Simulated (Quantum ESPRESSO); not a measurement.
Records of electronic-structure calculations.

LuH2 (Fm-3m): zone-centre phonons. Symmetry: Fm-3m, No. 225, cubic system. The conventional cell has a = 4.913 Å, b = 4.913 Å, c = 4.913 Å, α = 90.00°, β = 90.00°, γ = 90.00°. Nearest to Lu lie 8 H at 2.13 Å. H has 4 Lu at 2.13 Å nearest. Farther neighbours are not listed. The calculation used DFT LDA, scalar-relativistic, plane waves, JTH PAW pseudopotentials in Quantum ESPRESSO 7.5, with cutoff 40 Ry, 12×12×12 k-mesh, Marzari-Vanderbilt occupations, smearing width 0.02 Ry, response threshold 1.00e-18, q point (0, 0, 0) in one of its runs. The space group after relaxation is Fm-3m. The volume per atom is 9.88 Å³, the highest optical zone-centre mode (no LO-TO term) is 1239 cm⁻¹ and the lowest optical zone-centre mode is 1029 cm⁻¹. The imaginary optical modes at the zone centre (no q mesh in this session) are none. At the LDA level the optical modes of LuH2 (Fm-3m) at the zone centre run from 1029 to 1239 cm⁻¹. The base run is for a cell under -0.33 GPa; after a relaxation such a stress comes from settings that changed since (cutoff, k mesh or smearing). These are harmonic frequencies at zero temperature: anharmonic shifts and linewidths and thermal expansion are left out. Spin-orbit coupling is left out, which can matter for the heavy elements here. In a metal the frequencies hang on the k mesh and the smearing, most of all near Kohn anomalies. The runs are without spin polarisation, although the cell has an odd electron count or an open d or f shell, so a magnetic state was not tested.

Wall times in the study that this comes from, which may hold more runs than are used here (LDA, LuH2, 3 atoms), on shared hosts:

| program | run | k-mesh | cutoff | hardware | runs | wall time |
| --- | --- | --- | --- | --- | --- | --- |
| Quantum ESPRESSO's pw.x | SCF | 6×6×6 | 40 Ry | 4 MPI ranks of Arm Neoverse V2 | 1 | 6.9 s |
| Quantum ESPRESSO's pw.x | cell relaxation | 10×10×10 | 48 Ry | 4 MPI ranks of Arm Neoverse V2 | 2 | 66 s to 1.8 min each |
| Quantum ESPRESSO's pw.x | SCF | 12×12×12 | 40 Ry | 4 MPI ranks of Arm Neoverse V2 | 1 | 16 s |
| Quantum ESPRESSO's ph.x | phonons by linear response | 12×12×12 | 40 Ry | 4 MPI ranks of Arm Neoverse V2 | 1 | 3.5 min |
| Quantum ESPRESSO's dynmat.x | zone-centre modes, IR and Raman | 12×12×12 | 40 Ry | 1 thread of Arm Neoverse V2 | 2 | 0.45 s each |
| Quantum ESPRESSO's dynmat.x | zone-centre modes, IR and Raman (altered settings) | 12×12×12 | 40 Ry | 1 thread of Arm Neoverse V2 | 1 | 0.45 s |

Each time is that of one step. Some steps read the files of earlier runs, which need not all be listed here.

[Hosts, paths, dates, database ids (printed as entryN), source tags and the programs' standing remarks are cut or masked in the printed files.]
